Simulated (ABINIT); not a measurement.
# K2Te (Fm-3m): Bethe-Salpeter spectra with ABINIT, part 3 of 3

Aim: the absorption spectrum of K2Te (Fm-3m) with electron-hole interaction, and what each part of the kernel does.

ABINIT 10.8.3; LDA and many-body steps on it, plane waves. Known limits of the many-body steps: not at the basis limit; exchange with frozen shells missing; no spin-orbit coupling; coarse k mesh; bindings not settled in the k mesh.

So far. Step 11 (Empty states on the mesh, 4×4×4 mesh, 32 bands): On this mesh the gap is 2.065 eV.

The database entry behind the starting cell differs from later determinations by our own check (0.1 to 0.3 % short, probably kX units), so it need not match the best structure at ambient conditions.

### 13. Two recursion steps

Level of this step: Bethe-Salpeter equation on LDA with a scissors shift, plane waves, norm-conserving pseudopotentials (ABINIT).

File run.abi:

```
acell 3*1.0 Angstrom
rprim 
  -0.000000000000 4.076000000000 4.076000000000
  4.076000000000 -0.000000000000 4.076000000000
  4.076000000000 4.076000000000 -0.000000000000
ntypat 2
znucl 19 52
natom 3
typat 1 1 2
xred 
  0.250000000000 0.250000000000 0.250000000000
  0.750000000000 0.750000000000 0.750000000000
  0.000000000000 0.000000000000 0.000000000000
pp_dirpath "pseudos"
pseudos "K.upf, Te.upf"
ecut 34
ngkpt 2 2 2
nshiftk 1
shiftk 0 0 0
kptopt 1
chksymbreak 0
istwfk *1
occopt 1
irdwfk 1
optdriver 99
bs_calctype 1
mbpt_sciss 1.529 eV
bs_loband 15
nband 19
bs_exchange_term 1
bs_coulomb_term 11
bs_coupling 0
bs_algorithm 2
bs_freq_mesh 0 7 0.05 eV
zcut 0.15 eV
ecuteps 3.6
ecutwfn 17
inclvkb 2
irdscr 1
bs_haydock_niter 2
indata_prefix "in"
outdata_prefix "out"
tmpdata_prefix "tmp"
```

Launch:

```console
> OMP_NUM_THREADS=1 mpirun -n 4 abinit run.abi > log
```

Numbers of over 12 decimals in the logs are rounded to 6 here.

Output:

```text
.Version 10.8.3 of ABINIT. v10.8.2 released Aug 2026.

 Symmetries : space group Fm -3 m (#225); Bravais cF (face-center cubic)
[... echo of the input left out ...]
== DATASET  1 ==================================================================
-   mpi_nproc: 4, omp_nthreads: 1 (-1 if OMP is not activated)

--- !DatasetInfo
iteration_state: {dtset: 1, }
dimensions: {natom: 3, nkpt: 3, mband: 19, nsppol: 1, nspinor: 1, nspden: 1, mpw: 3119, }
cutoff_energies: {ecut:  17.0, pawecutdg:  -1.0, }
electrons: {nelect:   3.40000000E+01, charge:   0.00000000E+00, occopt:   1.00000000E+00, tsmear:   1.00000000E-02, }

 Exciton: Calculation of dielectric properties by solving the Bethe-Salpeter equation
 in frequency domain and reciprocal space on a transitions basis set.
 Based on a program developed by L. Reining, V. Olevano, F. Sottile,
 S. Albrecht, and G. Onida. Incorporated in ABINIT by M. Giantomassi.

.Using double precision arithmetic ; gwpc =  8

[... cell and pseudopotentials left out ...]
--------------------------------------------------------------------------------

 ==== K-mesh for the wavefunctions ====
 Number of points in the irreducible wedge :     3
[... list of points left out ...]
 Together with 48 symmetry operations and time-reversal symmetry
 yields     8 points in the full Brillouin Zone.

 ==== Q-mesh for the screening function ====
 Number of points in the irreducible wedge :     3
[... list of points left out ...]
 Together with 48 symmetry operations and time-reversal symmetry
 yields     8 points in the full Brillouin Zone.

 vcoul_init : cutoff-mode = AUXILIARY_FUNCTION
 q-points for optical limit:   1
     1)      0.000010    0.000020    0.000030
 setmesh: FFT mesh size selected  =    30x   30x   30
[...]
q = (  1.415541  0.000000  0.000000) [r.l.u.]
 q = (  0.000000  1.415541  0.000000) [r.l.u.]
 q = (  0.000000  0.000000  1.415541) [r.l.u.]
 q = (  0.000000  1.225895  1.225895) [r.l.u.]
 q = (  1.225895  0.000000  1.225895) [r.l.u.]
 q = (  1.225895  1.225895  0.000000) [r.l.u.]
 Number of electrons calculated from density =   33.8849; Expected =   34.0000
 average of density, n =  0.037075
 r_s =    1.8604
 omega_plasma =   18.5735 [eV]

. Writing resonant excitonic Hamiltonian on file out_BSR; file size=   0.00 [Gb].
 Writing KS-RPA macroscopic dielectric function without local fields to file: out_RPA_NLF_MDF
 Writing GW-RPA macroscopic dielectric function without local fields to file: out_GW_NLF_MDF
 WARNING: Haydock algorithm did not converge within   2.00E-02 after 2 iterations.
 WARNING: Haydock algorithm did not converge within   2.00E-02 after 2 iterations.
 WARNING: Haydock algorithm did not converge within   2.00E-02 after 2 iterations.
 WARNING: Haydock algorithm did not converge within   2.00E-02 after 2 iterations.
 WARNING: Haydock algorithm did not converge within   2.00E-02 after 2 iterations.
 WARNING: Haydock algorithm did not converge within   2.00E-02 after 2 iterations.
 Writing EXC Macroscopic dielectric function to file: out_EXC_MDF

 Macroscopic dielectric function:
 omega [eV] <KS_RPA_nlf>  <GW_RPA_nlf>  <BSE>
   0.0000   4.9606   0.0000   3.5397   0.0000   4.3471   0.0000
   0.0500   4.9622   0.0094   3.5400   0.0021   4.3480   0.0056
   0.1000   4.9668   0.0189   3.5411   0.0042   4.3507   0.0111
[...]
0.4000   5.0622   0.0804   3.5622   0.0172   4.4068   0.0463
   0.4500   5.0903   0.0921   3.5682   0.0194   4.4231   0.0526

== END DATASET(S) ==============================================================
================================================================================

 -outvars: echo values of variables after computation  --------
           etotal      0.0000000000E+00
            nband          19
             nkpt           3
          spgroup         225
 [... the other variables as echoed above ...]

 Calculation completed.
```

The run ended normally, though the input holds a fault or crude settings.

The fault put into this input: two recursion steps.

### 14. The runs together

| run | mesh | transitions | broadening (eV) | direct gap (eV) | lowest state (eV) | binding (eV) | mesh cell's term (eV) | tallest peak (eV) | height |
| --- | --- | --- | --- | --- | --- | --- | --- | --- | --- |
| excitons | 2×2×2 | 216 | 0.15 | 3.549 | 2.878 | 0.670 | 0.771 | 2.90 | 18.2 |
| triplet (no exchange term) | 2×2×2 | 96 | 0.15 | 3.549 | 2.802 | 0.747 | 0.771 | - | - |
| beyond Tamm-Dancoff | 2×2×2 | 96 | 0.15 | 3.549 | 2.890 | 0.659 | 0.771 | 2.90 | 17.3 |
| model screening | 2×2×2 | 216 | 0.15 | 3.549 | - | - | 0.771 | 2.90 | 14.2 |
| denser, shifted k mesh (4×4×4) | 4×4×4 | 1728 | 0.15 | 3.649 | - | - | 0.386 | 5.50 | 4.96 |
| denser, shifted k mesh (4×4×4) | 4×4×4 | 1728 | 0.15 | 3.649 | - | - | 0.386 | 5.50 | 4.96 |

### 15. Outcome

```
excitons                       : lowest state 2.878 eV (not settled in the k mesh)
triplet (no exchange term)     : lowest state 2.802 eV (not settled in the k mesh)
beyond Tamm-Dancoff            : lowest state 2.890 eV (not settled in the k mesh)
model screening                : tallest peak 2.9 eV
denser, shifted k mesh (4×4×4) : tallest peak 5.5 eV
denser, shifted k mesh (4×4×4) : tallest peak 5.5 eV
```

On the 2×2×2 mesh the lowest exciton lies at 2.878 eV, 0.670 eV below the direct gap; one cell of the mesh carries a screened Coulomb term of 0.77 eV, so this binding is not shown settled. Triplet (no exchange term), against «excitons (2×2×2)»: the lowest state moves by −0.077 eV (keys changed: nband, bs_exchange_term and bs_freq_mesh). Triplets are dark. Beyond Tamm-Dancoff, against «excitons (2×2×2)»: the lowest state moves by +0.012 eV (keys changed: nband, bs_coupling and bs_freq_mesh). Model screening, against «excitons (2×2×2)»: the tallest peak stays (keys changed: bs_coulomb_term, bs_algorithm, irdscr, mdf_epsinf, irdden, bs_haydock_niter and bs_haydock_tol). Denser, shifted k mesh (4×4×4), against «model screening (2×2×2)»: the tallest peak goes from 2.90 eV to 5.50 eV (keys changed: ngkpt, shiftk, kptopt and ecuteps). Denser, shifted k mesh (4×4×4), against «denser, shifted k mesh (4×4×4)»: the tallest peak stays. For «beyond Tamm-Dancoff» the program prints the energy to 0.01 eV alone, so further digits and smaller shifts mean nothing. A rigid shift treats all transitions alike. In the G0W0 table the openings from the upper filled bands to the empty bands at the same k run from +1.42 to +2.29 eV (median +1.75), where the shift is +1.53 eV, so peaks stand off by such differences. Lines within a few meV of each other can be one level split by numerical noise, or distinct levels. Screening is static and electronic alone, and only transitions inside the band window count. The 2×2×2 mesh is coarse for this cell, which bears on the long-range parts of exchange and screening. The norm-conserving file of at least one element keeps a d shell over frozen s and p shells of the same row. Exchange with those shells is missing from the self-energy, an error of 0.3 to 0.9 eV in cases checked, whose sign depends on which edge lies on those atoms. The many-body steps are scalar-relativistic: spin-orbit coupling is not in them.

[Paths, hosts, dates, memory and timing lines, banners, echoed tables and standing remarks are left out of the program output.]

[Logs are printed without paths, hosts, clocks, repeated set-up lines and the standing remarks that a program may print on its own settings, such as how far it seeks lower states.]

[Runs of the session that timed out or met a known fault of the program may be left out.]

[Hosts, paths, dates, database ids (printed as entryN), source tags and the programs' standing remarks are cut or masked in the printed files.]

[G0W0 gaps are taken among the corrected bands and points alone; a level outside them can change the order at an edge.]

[Where the unnamed code stands beside ABINIT at settings called matched, ABINIT's density can come from a denser mesh and the files from another edition; pairs whose starting gaps differed by over 0.03 eV were left out, so agreement reads better than it is.]
